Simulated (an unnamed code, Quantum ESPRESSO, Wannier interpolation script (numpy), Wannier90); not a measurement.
# Do two codes agree on the Hall response of Fe3Ge?, part 2 of 2

Aim: run one cell of Fe3Ge through two programs and see how far the Hall conductivities agree.

unnamed code, and Quantum ESPRESSO with Wannier90; PBEsol, plane waves, spinors with spin–orbit coupling; Wannier interpolation.

So far. Step 4 (Interpolation on dense meshes): On the meshes from coarse to fine the spin Hall component z:xy at 100 K reads 6, 4 and 20 (hbar/e) S/cm. The value is small, and the last step changes it by about 15. Step 5 (SCF on spinors, Quantum ESPRESSO): The run ends ferromagnetic, in the typed pattern.

## 6. States on the Wannier mesh

Level of this step: PBEsol plane-wave DFT on spinors with spin-orbit coupling, PseudoDojo norm-conserving fully relativistic potentials (Quantum ESPRESSO).

This interface needs every point of a uniform mesh, without symmetry, and many empty states for the outer window.

Contents of nscf.in:

```
&control
  calculation = 'nscf', prefix = 'w', outdir = './tmp', pseudo_dir = './pseudo', verbosity = 'low'
/
&system
  ibrav = 0, nat = 4, ntyp = 2
  ecutwfc = 68
  occupations = 'smearing', smearing = 'fd', degauss = 0.003675
  nbnd = 160
  noncolin = .true., lspinorb = .true.
  starting_magnetization(1) = 0.262, angle1(1) = 0.0000, angle2(1) = 0.0000
  nosym = .true., noinv = .true.
/
&electrons
  conv_thr = 1e-09, mixing_beta = 0.4, mixing_mode = 'plain', electron_maxstep = 100, diago_full_acc = .true.
/
CELL_PARAMETERS angstrom
 0.00000000 2.87558543 2.87558543
 2.87558543 0.00000000 2.87558543
 2.87558543 2.87558543 0.00000000
ATOMIC_SPECIES
 Fe 1.0 Fe.upf
 Ge 1.0 Ge.upf
ATOMIC_POSITIONS crystal
 Fe 0.50000000 0.50000000 0.50000000
 Fe 0.25000000 0.25000000 0.25000000
 Fe 0.75000000 0.75000000 0.75000000
 Ge 0.00000000 0.00000000 0.00000000
K_POINTS crystal
64
 0.0000000000 0.0000000000 0.0000000000 0.01562500
 0.0000000000 0.0000000000 0.2500000000 0.01562500
 0.0000000000 0.0000000000 0.5000000000 0.01562500
 ... (the rest of the uniform mesh)
```

Launch:

```sh
$ OMP_NUM_THREADS=1 mpirun -n 4 pw.x -nk 4 -in nscf.in > nscf.out
```

Log:

```text
[excerpt: banner, timings and solver notes left out]
[banner, memory and clock lines left out]
     bravais-lattice index     =            0
     lattice parameter (alat)  =       7.6849  a.u.
     unit-cell volume          =     320.9264 (a.u.)^3
     number of atoms/cell      =            4
     number of atomic types    =            2
     number of electrons       =        62.00
     number of Kohn-Sham states=          160
     kinetic-energy cutoff     =      68.0000  Ry
     charge density cutoff     =     272.0000  Ry
[...]
50.8329  50.8400  51.0736  51.0779  52.9460  53.1405  53.1850  53.4363
    53.4793  53.4973  53.7680  53.8356  54.1457  54.2341  54.2953  54.4522
    56.8106  57.1631  57.4672  57.5013  57.8546  57.8910  58.4972  58.7993
    58.8302  58.9029  59.1233  59.1508  62.0910  62.1171  62.3210  62.3287
    62.4753  62.5328  62.5392  62.5913  62.6094  62.6601  63.0316  63.0425
     the Fermi energy is    18.6719 ev
     (compare with:    18.5261 eV, computed in scf)
     XML data file, pseudopotentials, collected wavefunctions
```

Hardware: 4 MPI ranks of Arm Neoverse N1, shared host.

## 7. Overlaps, projections and spin matrices

Overlaps between neighbouring points give spreads and the position operator; the spin matrices serve the spin current.

Contents of pw2wan.in:

```
&inputpp
  outdir = './tmp', prefix = 'w', seedname = 'w'
  write_mmn = .true., write_amn = .true., write_spn = .true., spn_formatted = .true.
/
```

Launch:

```sh
$ OMP_NUM_THREADS=1 mpirun -n 4 pw2wannier90.x -in pw2wan.in > pw2wannier90.out
```

Log:

```text
[excerpt: banner, timings and solver notes left out]
[banner, memory and clock lines left out]
     Reading nscf_save data
     ./tmp/w.save/
     IMPORTANT: XC functional enforced from input :
     Exchange-correlation= PBESOL
                           (   1   4  10   8   0   0   0)
     Any further DFT definition will be discarded
     Please, verify this is what you really want
     Reading collected, re-writing distributed wavefunctions
      Spin CASE ( non-collinear )
  Wannier mode is: standalone
  -----------------
  *** Reading nnkp
  -----------------
[...]
0.707107    0.707107    0.707107  1  1  1    1.000000
[... cut ...]
  *** Compute  A projections
  Number of local k points =       64
  AMN calculated
  ---------------
  *** Compute  M
  ---------------
  Number of local k points =       64
  MMN calculated
  ------------------
  *** Compute  Spin
  ------------------
  Number of local k points =       64
  SPIN calculated
  *** Orbital terms are not computed
  *** SHC terms are not computed
  ----------------
  *** Write bands
  ----------------
  *** Plot info is not printed
  *** Parity info is not printed
  ------------
  *** Stop pp
  ------------
     Internal routines:
     Internal routines:
```

## 8. Subspace and localisation

Wannier90 first disentangles the subspace, then fixes the gauge.

Contents of w.win:

```
num_wann = 62
num_bands = 126
exclude_bands = 1-34
dis_win_max = 61.9
dis_froz_max = 20.53
dis_num_iter = 200
dis_conv_tol = 1e-7
dis_mix_ratio = 0.8
num_iter = 200
conv_tol = 1e-6
conv_window = 4
num_print_cycles = 50
guiding_centres = true
spinors = true
spn_formatted = true
write_u_matrices = true
begin projections
f=0.500000,0.500000,0.500000:s;p;d
f=0.250000,0.250000,0.250000:s;p;d
f=0.750000,0.750000,0.750000:s;p;d
f=0.000000,0.000000,0.000000:s;p
end projections
begin unit_cell_cart
ang
 0.00000000 2.87558543 2.87558543
 2.87558543 0.00000000 2.87558543
 2.87558543 2.87558543 0.00000000
end unit_cell_cart
begin atoms_frac
Fe 0.50000000 0.50000000 0.50000000
Fe 0.25000000 0.25000000 0.25000000
Fe 0.75000000 0.75000000 0.75000000
Ge 0.00000000 0.00000000 0.00000000
end atoms_frac
mp_grid = 4 4 4
begin kpoints
 0.0000000000 0.0000000000 0.0000000000
 0.0000000000 0.0000000000 0.2500000000
 0.0000000000 0.0000000000 0.5000000000
 ... (the rest of the uniform mesh)
end kpoints
```

Launch:

```sh
$ OMP_NUM_THREADS=1 mpirun -n 4 wannier90.x w > wannier90.out
```

Log:

```text
[excerpt: banners, tables of k-points and intermediate centres left out]
                                    SYSTEM
                                    ------
                              Lattice Vectors (Ang)
                    a_1     0.000000   2.875585   2.875585
                    a_2     2.875585   0.000000   2.875585
                    a_3     2.875585   2.875585   0.000000
                   Unit Cell Volume:      47.55638  (Ang^3)
                        Reciprocal-Space Vectors (Ang^-1)
                    b_1    -1.092505   1.092505   1.092505
[...]
 All done: wannier90 exiting
```

Wannier90's subspace iteration was stopped at its cap, which is common practice; the check of the interpolation is the first test of the model.

This step gave:

```yaml
gauge_invariant_spread: 37.85 Å²
diagonal_spread: 7.48e-4 Å²
off_diagonal_spread: 8.782 Å²
total_spread: 46.63 Å²
```

Interpolated by postw90 (geninterp) along a path through the zone, the model misses the run's bands near the Fermi energy by 9.2 meV r.m.s. (76 meV at most).

## 9. Interpolation on dense meshes

The same sums are made on Wannier90's model.

A script takes Wannier90's subspace and gauge as they are, with no iterations of its own, and reads the exact spin matrices. Pairs of states closer than 0.02 eV are damped in the spin and orbital sums (the key broadening serves the optics alone). Meshes are rounded to multiples of the Wannier mesh, and the results are averaged over the point group, which imposes its zeros and equalities. Vectors are given as (σ_yz, σ_zx, σ_xy). The axis is that of the majority spin, which the programs print as a positive magnetization (up less down electrons); the magnetic moment of electrons points against their spin, so papers that count along it give the other sign.

Contents of berry.in:

```
seed = w
model = wannier90
reduce_mesh = true
fermi_energy = 18.52607
temperature = 100
threads = 4
electrons = 28
moments = 0.000 0.000 2.571  -0.000 -0.000 1.886  -0.000 -0.000 1.886  0.000 0.000 -0.054
meshes = 16 16 16  32 32 32  48 48 48
outer_window = 6.4 61.9
frozen_window = 6.4 20.53
broadening = 0.2
plane = -0.5 -0.5 -0.0  1 0 0  0 1 0
plane_points = 61
node_window = 0.2
node_mesh = 10
```

Launch:

```sh
$ python berry.py berry.in
```

Log:

```text
Wannier interpolation of Berry-phase quantities

 bands 126, functions 62, k-points 64 (4 4 4), neighbours 8
 states in the outer window: 109 to 125; frozen: 32 to 38
 subspace: Omega_I = 37.8516 A^2 [...]; least singular value of the projections 2.63e-01; [...]; share on the trial orbitals 0.9733
 total spread 46.6339 A^2
   n      centre (A)                     spread (A^2)
   1    3.4825    2.9082    2.8938     0.8719
   2    2.8919    2.8678    2.2214     0.8839
   3    2.8911    2.8845    2.2627     0.8738
   4    2.8734    2.8777    3.5315     0.8841
   5    2.2636    2.8659    2.8655     0.8732
   6    2.2184    2.8872    2.8654     0.8845
[...]
sums are averaged over 16 operations of the point group (8 with time reversal)
 Fermi level of the model for 28 electrons at 100 K: 18.5503 eV (+24 meV from the typed one)
 model ready after 22 s

 anomalous Hall conductivity at the Fermi level (S/cm)
   mesh            T = 0: yz          zx          xy    |  T: yz          zx          xy       seconds   points summed
   16   16   16          0.0         0.0      -443.9  |         0.0         0.0      -434.0      23.4      4096
   32   32   32          0.0         0.0      -496.6  |         0.0         0.0      -654.3      21.7      3776
   48   48   48          0.0         0.0      -394.2  |         0.0         0.0      -426.0      58.4     10432
 mesh 16 16 16: spin Hall z:xy x:yz y:zx      38.4      63.0      72.9; orbital    1525.3    1546.9    1541.0; Nernst   0.000   0.000   0.091
 mesh 32 32 32: spin Hall z:xy x:yz y:zx      53.0       1.4      75.2; orbital    1645.8    1641.9    1635.1; Nernst   0.000   0.000   0.383
 mesh 48 48 48: spin Hall z:xy x:yz y:zx      56.7     -16.6      45.7; orbital    1601.9    1600.9    1586.1; Nernst   0.000   0.000   0.429
 largest part removed by the averaging on the shifted mesh 16 16 16 (noise of model and mesh): ahc 191, shc 92, ohc 68

 at the Fermi level, T = 100 K: states below 28.000, density of states 3.320 /eV a cell
 anomalous Nernst conductivity yz zx xy (A/(m K)):     0.000     0.000     0.429
 plasma energies xx yy zz (eV):    5.206    5.206    5.219
 spin moment of the model (muB):    0.000    0.000    6.134
 orbital moment about the atoms (muB):   0.0000   0.0000   0.1822
 spin Hall conductivity ((hbar/e) S/cm); rows current, columns field
   x         0.0        0.0        0.0
             0.0        0.0      -16.6
             0.0      -45.7        0.0
   y         0.0        0.0       16.6
             0.0        0.0        0.0
            45.7        0.0        0.0
   z         0.0       56.7        0.0
           -56.7        0.0        0.0
             0.0        0.0        0.0
 orbital (atom-centred) Hall conductivity ((hbar/e) S/cm); rows current, columns field
   x         0.0        0.0        0.0
             0.0        0.0     1600.9
             0.0    -1586.1        0.0
   y         0.0        0.0    -1600.9
             0.0        0.0        0.0
          1586.1        0.0        0.0
   z         0.0     1601.9        0.0
         -1601.9        0.0        0.0
             0.0        0.0        0.0
[...]
curvature map on 61 x 61 points: largest |Omega| x y z (A^2)      841.3      851.2     1369.1

 touching points of neighbouring bands within 0.2 eV: 40 found (52 s; the search isn't exhaustive)
    k (fractional)              lower band  E-EF (eV)  Chern number
   0.0094   0.2282   0.2375       26       0.049 line or unresolved
   0.0093  -0.2423  -0.2325       26      -0.003 line or unresolved
   0.2503  -0.0099   0.2402       26      -0.031 line or unresolved
  -0.3810  -0.3902   0.0175       29      -0.127 line or unresolved
   0.0153   0.3071   0.3210       26      -0.192 line or unresolved
  -0.2487   0.0104  -0.2388       26      -0.027 line or unresolved
   0.0088  -0.2234  -0.2131       26       0.071 line or unresolved
   0.2503   0.0097   0.2604       26      -0.033 line or unresolved
   0.4075   0.2057   0.2054       27       0.139 line or unresolved
   0.2054   0.4074   0.2050       27       0.138 line or unresolved
  -0.3925  -0.4011  -0.0063       28      -0.127 line or unresolved
  -0.3010   0.0015   0.1699       28      -0.005 line or unresolved
   0.0019  -0.3000   0.1725       28      -0.005 line or unresolved
   0.1688  -0.0011  -0.3022       28      -0.004 line or unresolved
  -0.0014   0.1714  -0.3014       28      -0.005 line or unresolved
   0.3422  -0.3235  -0.3318       29      -0.087 line or unresolved
  -0.1686  -0.4707  -0.1704       28      -0.003 line or unresolved
  -0.3029  -0.3465   0.3493       29      -0.078 line or unresolved
  -0.4692  -0.1670  -0.1683       28      -0.002 line or unresolved
  -0.3255   0.3423  -0.3345       29      -0.086 line or unresolved
  -0.3547  -0.3556  -0.3587       28      -0.012       -1
  -0.3963  -0.0290  -0.4216       29      -0.123 line or unresolved
   0.4023  -0.0599   0.3367       29      -0.141 line or unresolved
   0.0366  -0.3977  -0.3596       29      -0.138 line or unresolved
   0.0552   0.4003   0.4500       29      -0.135 line or unresolved
   0.3549   0.3544   0.3587       28      -0.011       +1
  -0.0314   0.3913   0.3670       29      -0.125 line or unresolved
  -0.3858   0.0184  -0.3718       29      -0.067 line or unresolved
  -0.2031  -0.4076  -0.2027       27       0.138 line or unresolved
  -0.4080  -0.2019  -0.2017       27       0.138 line or unresolved
   0.3929   0.3696  -0.0277       29      -0.131 line or unresolved
  -0.3465   0.3017  -0.0467       29      -0.074 line or unresolved
  -0.3423   0.3235   0.3324       29      -0.087 line or unresolved
   0.3149   0.3144   0.4361       27      -0.016       -1
   0.3478  -0.3013   0.0445       29      -0.074 line or unresolved
   0.2999   0.4720   0.3015       28      -0.004 line or unresolved
   0.4716   0.3003   0.3020       28      -0.004 line or unresolved
   0.1205   0.1201   0.4350       27      -0.016       +1
   0.0001   0.2031  -0.2045       27       0.138 line or unresolved
  -0.2029   0.0000   0.2061       27       0.137 line or unresolved

 done after 213 s
```

Elapsed: 3.6 min, on 4 threads; peak memory 0.98 GiB; 9.2 min of CPU time.

Counting electrons on the dense mesh moves the Fermi energy by +24 meV from the typed one; the mesh and smearing of the self-consistent run and the miss of the model all enter. All sums of the script use the moved value.

The model follows the run's bands within 1.5 eV of the Fermi energy to 9.2 meV r.m.s. and 76 meV at worst, inside the 50 and 400 meV that were set as limits.

On the meshes from coarse to fine the Hall conductivity along the spin axis at 100 K reads -434, -654 and -426 S/cm. The last step changes it by about 54 %, so the sum is not converged.

On the meshes from coarse to fine the spin Hall component z:xy at 100 K reads 38, 53 and 57 (hbar/e) S/cm. The last step changes it by about 7 %.

## 10. The two chains compared

Potentials: norm-conserving in the unnamed code, norm-conserving in Quantum ESPRESSO (the same PseudoDojo files). Cutoffs 860 and 925.2 eV, self-consistent meshes 5×5×5 and 5×5×5, smearing 0.05 and 0.05 eV.

```
                                              quantity  unnamed  Quantum ESPRESSO
          Hall conductivity along the spin axis (S/cm)     -487              -426
                spin Hall conductivity ((hbar/e) S/cm)       20                57
miss along the path near the Fermi energy, r.m.s. (eV)  0.01424            0.0092
```

The runs together. Anomalous Hall conductivity against shift of the Fermi energy, zero at the neutral filling:

```
shift of the Fermi energy (eV)  unnamed (S/cm)  Quantum ESPRESSO (S/cm)
                         -1.50           -601                     -640
                         -1.40           -245                     -252
                         -1.35           -848                     -895
                         -1.25           -258                     -329
                         -1.20          -97.1                     -105
                         -1.10           -300                     -253
                         -1.00            132                      185
                         -0.95           91.4                     17.3
                         -0.85           -332                     -413
                         -0.75          -1255                    -1443
                         -0.70          -2166                    -2224
                         -0.60          -1642                    -2532
                         -0.55           -880                    -1018
                         -0.45           -674                    -1053
                         -0.35          -1601                    -1608
                         -0.30          -1056                    -1300
                         -0.20           -566                     -549
                         -0.10           -334                     -267
                         -0.05           -347                     -340
                          0.00           -487                     -426
                          0.05           -380                     -266
                          0.10           -344                     -286
                          0.20           -295                     -232
                          0.30           -162                     -154
                          0.35            -60                     -142
                          0.45           -125                     -132
                          0.55          -40.2                    -60.1
                          0.60          -35.7                    -50.9
                          0.70          -85.6                    -81.5
                          0.75          -81.8                    -79.3
                          0.85           -180                     -207
                          0.95            319                      390
                          1.00            398                      227
                          1.10            361                      497
                          1.20            298                      328
                          1.25           -196                     -166
                          1.35           1084                      906
                          1.40           1898                     2638
                          1.50           1182                     1413
```

## 11. Summary of results

```yaml
hall_conductivity_along_the_spin_axis_dft: -487 S/cm
hall_conductivity_along_the_spin_axis_quantum_espresso: -426 S/cm
spin_hall_conductivity_dft: 20 (hbar/e) S/cm
spin_hall_conductivity_quantum_espresso: 57 (hbar/e) S/cm
```

In words: The Hall conductivities, -487 and -426, differ by 13 % of the larger, which lies inside the last mesh step of the sums (228), so no difference between the programs is shown. The spin Hall conductivities, 20 and 57, differ by 65 % of the larger, more than the last mesh step of either sum. The cause can lie in the models or in the self-consistent states themselves; these runs don't tell which. In doubt for the unnamed code: the Hall value (not converged in the mesh) and the spin Hall value (on the coarsest mesh the averaging over the point group removed a part that isn't small against it). A shift of the Fermi energy by ±0.1 eV moves the largest component of the unnamed-code model between -487 and -334 S/cm. In doubt for Quantum ESPRESSO: the Hall value (not converged in the mesh) and the spin Hall value (on the coarsest mesh the averaging over the point group removed a part that isn't small against it). Over the scan the two curves (xy) lie furthest apart at a shift of -0.60 eV (-1642 against -2532), which is 34 % of the larger curve's peak; it is a single point of the scan and may be an artefact of the mesh. Both models are summed by one script on like meshes, so this tests the states and the Wannier functions, not the sum. The spin operators differ too: projected for the unnamed code, exact for Quantum ESPRESSO. postw90, at 0 K, on coarse meshes and at the typed Fermi energy (-24 meV from the one used above), gives a Hall vector of (12, -52, -599) S/cm on 12×12×12 and a spin Hall component z:xy of -58.4 on 12×12×12; sums at 0 K on such meshes scatter widely, and this one lies far from the dense value. The self-consistent runs give net moments of 6.17 and 6.19 μB a cell. In the results only the spin Hall component with the spin along the moments is given; where spin–orbit splittings are small, it also hangs on the damping of close pairs (0.02 eV here). Only the intrinsic part is computed; wherever there are carriers, scattering adds side-jump and skew parts of either sign. The typed magnetic state was kept; it was not shown to be the lowest, and a real sample may order otherwise. The cell comes from a database of computed structures and need not be a phase that has been made.

[Logs and program files are shortened in this print: banners, set-up blocks, solver, clock and traceback lines can be left out without a mark of their own.]

[Logs are printed without paths, hosts, clocks, repeated set-up lines and the standing remarks that a program may print on its own settings, such as how far it seeks lower states.]

[Hosts, paths, dates, database ids (printed as entryN), source tags and the programs' standing remarks are cut or masked in the printed files.]

[Where a cell is said to come from a database of computed structures, the database is the Materials Project.]

[Lattice constants of own cells that a recipe calls measured were typed without a cited source.]

[This study's Quantum ESPRESSO runs used version 7.5.]
